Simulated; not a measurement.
# The substitutional impurity I_S in CdS (P6_3mc) at charge −1, part 2 of 2

One charge state (−1) of a substitutional impurity in CdS (P6_3mc), run in a cell of 72 host atoms with 1 S taken out and 1 I put in.

Plane-wave PAW DFT, r2SCAN; relaxation and single points of a defect supercell at fixed charge in a uniform background.

So far: Set-up; Relaxation, r2SCAN.

## Step 3: Single point

Level of this step: plane-wave PAW DFT, r2SCAN; single point of a charged defect supercell on the structure relaxed with r2SCAN; PAW set soft_1.

The relaxed structure is kept and the sampling changed to a 2×2×2 shifted mesh. This run also reports how far each state near the gap is spread.

The sampling is now a 2×2×2 shifted mesh.

Contents of qm1.point/input.yaml:

```yaml
crystal:
  checkpoint: "../qm1.relax.run"
  host: checkpoint
total_charge: -1
basis:
  ecutwfc: 500
  xc_grid: 2
hamiltonian:
  xc: r2scan
  pseudopotentials: { kind: paw, paw: { folder: soft_1 } }
kpoints:
  mp_grid: { grid: [2, 2, 2], shift: [0.5, 0.5, 0.5] }
scf:
  occupations: { method: fermi_dirac, width: 0.01 }
  max_iter: 60
output:
  forces: true
  eigenvalues: true
  charged_corrections:
    epsilon: [6.29, 6.29, 6.38]
    static_epsilon: [9.82, 9.82, 10.49]
    defect_position: [0.555556, 0.444444, 0.438447]
  eigenstates: { localisation: true }
  populations: true
  band_densities: [{ bands: [v1, v1] }, { bands: [c1, c1] }]
  write_density: true
  write_potential: true
  volumetric_format: npy
checkpoint:
  read: "../qm1.relax.run"
  write: "../qm1.point.run"
  compress: false
  write_wavefunctions: false
  write_every: 100000
```

Launch:

```sh
$ dft run input.yaml --threads 32 --pin off --max-ram 56524MiB --backend cuda --events-out ev --progress --plain --runs-dir out --max-vram 78GiB
```

Numbers of over 12 decimals in the logs are rounded to 6 here.

The program printed:

```text
[...]
crystal.checkpoint: the structure is that of <dir>, a `relax` run, at its step 8: its result, under r2scan at a charge of -1 e; 72 atoms read, 0 with a starting moment; crystal.structure_sha256 for this input is
[...]
Crystal: 72 atoms, lattice volume = 1829.073 Å³
Basis set: ecut = 500 eV, 46549 PW (Γ), exchange–correlation on 192×192×200 points (8 copies of the dense FFT grid, shifted against one another)
Bands: 569, of which v1, the nominal top of the filled ones, is band 474 counted from 1 (473 counted from 0)
Symmetry: 1 space group operations
[...]
k-points: 4 of 8 (time reversal used)
[...]
Stability of the state it starts from, as read at its close in the unpolarized treatment: not read negative (Ritz values of 1 − χ₀K, real part plus size of imaginary part, from 0.95 to 2.7, by its mixing steps under no symmetry)
[...]
SCF iter   5: F=—  HF=-336935.905911 eV  |F-HF|=—  |Δ(HF+E_count)|=   2.79e-6  Δρ=9.67e-6  dr2=1.28e-6  dr2_τ=5.33e-8  ethr=8.88e-10  ⟨swp⟩=2.0  Hψ=4172  notcnv=0
[...]
SCF 1 converged in 6 iterations: F = -336935.905911 eV  dr2 = 5.64e-8
[...]
SCF converged after 6 iterations
[...]
--- Löwdin populations: 72 sites ---
  site symbol       q [e]
     0     Cd     18.7294
     1     Cd     18.7262
     2      S      7.1195
  [... 7 atoms left out ...]
    10      S      7.1196
  [... 15 atoms left out ...]
    26      S      7.1199
  [... 2 atoms left out ...]
    29     Cd     18.7636
  [... 2 atoms left out ...]
    32     Cd     18.7577
  [... 1 atom left out ...]
    34      I     17.5675
  [... 2 atoms left out ...]
    37     Cd     18.7640
  [... 4 atoms left out ...]
    42      S      7.1197
  [... 18 atoms left out ...]
    61     Cd     18.7656
  [... 4 atoms left out ...]
    66      S      7.1192
  [... 5 atoms left out ...]
  spilling = 0.007007 (of n_electrons = 948.000000)
--- Band densities, each state counted as filled ---
  window                                       electrons  max residual (eV)  cut levels
  bands: [v1, v1]                               2.000000             3.7e-9           0
  bands: [c1, c1]                               2.000000             5.7e-5           0
```

It took 7.4 s on 1 × NVIDIA GB200 with 32 threads of Arm Neoverse V2, shared host; peak memory 4.4 GiB.

Under r2SCAN at a 2×2×2 shifted mesh the largest force component on this structure is 0.03 eV/Å.

States next to the filling edge at the first k-point, on the run's own zero (eigenstates.tsv). The participation number counts the atoms that a state is spread over, of 72; bands count from 0.

| spin | band | energy (eV) | occupation | participation | largest share on | share |
| --- | --- | --- | --- | --- | --- | --- |
| both | 468 | 6.026 | 2.00 | 43.7 | S31 | 0.05 |
| both | 469 | 6.038 | 2.00 | 48.2 | S15 | 0.05 |
| both | 470 | 6.053 | 2.00 | 41.4 | S44 | 0.04 |
| both | 471 | 6.197 | 2.00 | 48.3 | S20 | 0.03 |
| both | 472 | 6.240 | 2.00 | 47.7 | S23 | 0.04 |
| both | 473 | 9.114 | 2.00 | 71.1 | Cd37 | 0.02 |
| both | 474 | 9.681 | 0.00 | 54.4 | Cd30 | 0.04 |
| both | 475 | 9.713 | 0.00 | 58.2 | Cd38 | 0.04 |
| both | 476 | 9.954 | 0.00 | 69.3 | Cd33 | 0.02 |
| both | 477 | 10.191 | 0.00 | 51.8 | Cd33 | 0.07 |
| both | 478 | 10.216 | 0.00 | 45.9 | Cd62 | 0.08 |

Under r2SCAN at the first k-point of a 2×2×2 shifted mesh, the highest filled state is spread over 71 of 72 atoms, and the lowest empty one, 0.57 eV above it, is spread over 54 of 72 atoms.

Valence electrons by atom (Löwdin), nearest atoms first, with the excess over far atoms of the same element, which can also hold differences between inequivalent host sites (the log counts sites from 0):

| atom | distance from the centre (Å) | electrons | excess |
| --- | --- | --- | --- |
| I35 | 0.03 | 17.567 | - |
| Cd30 | 2.94 | 18.764 | 0.033 |
| Cd38 | 2.96 | 18.764 | 0.033 |
| Cd62 | 2.97 | 18.766 | 0.035 |
| Cd33 | 3.03 | 18.758 | 0.027 |
| S3 | 4.18 | 7.120 | -0.007 |
| S27 | 4.19 | 7.120 | -0.007 |
| S11 | 4.19 | 7.120 | -0.007 |

From the caveats of place-levels on the r2SCAN run of this state at a 2×2×2 shifted mesh, each cut to its opening words:

- charge −1: it parts from the run at its places by a charge that spreads by about 5.1 Å along one vector (1.9 Å or more is wide), by its potential at epsilon [6.29, 6.29, [...]
- charge −1: a band-filling correction moves a carrier to the host's band edge, which changes its energy by -1.534 eV
- charge −1: its alignment with the host at atomic sites is doubtful: the mean over the far sites moves by -0.0693 eV from their farther parts to their nearer, more than [...]
- charge −1: its displacements don't fall off away from the defect: farther atoms stand 0.023 Å off the host's places

## Step 4: Results

```
charge                                                                 : −1
total moment                                                           : none, the run has no spin polarisation
energy gained in the first finished relaxation of this state as set up : 2.62 eV, from the randomly displaced start
largest displacement from the ideal sites                              : 0.49 Å
neighbours of I35                                                      : Cd 2.96, Cd 2.97, Cd 2.97, Cd 3.01, S 4.18, S 4.19, S 4.19, S 4.20, S 4.20, S 4.20, S 4.20, S 4.20, S 4.20, S 4.24 Å
move of I35 off its site                                               : 0.03 Å
highest filled state at the first k-point                              : spread over 71 of 72 atoms
lowest empty state at the first k-point                                : 0.57 eV above it, spread over 54 of 72 atoms
```

**Reading.** At charge −1 the cell relaxes by 2.62 eV from its start (a figure that depends in part on that start) in its first finished relaxation; after the last one (r2SCAN) atoms stand up to 0.49 Å from the ideal sites; at the first k-point the highest filled state is spread over 71 of 72 atoms and the lowest empty one lies 0.57 eV above it. place-levels (r2SCAN) holds charge −1 at 0 μB (lowest) and 2 μB (0.68 eV over the lowest), and puts (0/−1) at 1.64 eV (with band filling) above the valence top, with a gap of 1.63 eV. The energy fell by 2.618 eV from the randomly displaced start; against the sites as typed, Cd33 ends farthest off, by 0.49 Å, once the mean shift is taken out. Against a neutral run at the same places, place-levels reads the difference in charge as wide (5.09 Å where it is widest against the cell, wide from 1.87 Å); the carrier so read can be that of either run. Under r2SCAN at a 2×2×2 shifted mesh, the place-levels run that reads this state adds a band-filling term of -1.53 eV, which it does where it finds carriers beyond a band edge of the host. Limits: r2SCAN makes the gap too small and tends to spread out bound carriers; spin–orbit coupling, which can matter with heavy atoms, is left out.

[Logs are printed without paths, hosts, clocks, repeated set-up lines and the standing remarks that a program may print on its own settings, such as how far it seeks lower states.]

[Hosts, paths, dates, database ids (printed as entryN), source tags and the programs' standing remarks are cut or masked in the printed files.]

[A defect's name tells the site on which it was built; relaxed atoms can leave that site.]

[For some hosts the program warned that the k-mesh of the response run may be too coarse for force constants and the static dielectric constant; such warnings are not shown here.]
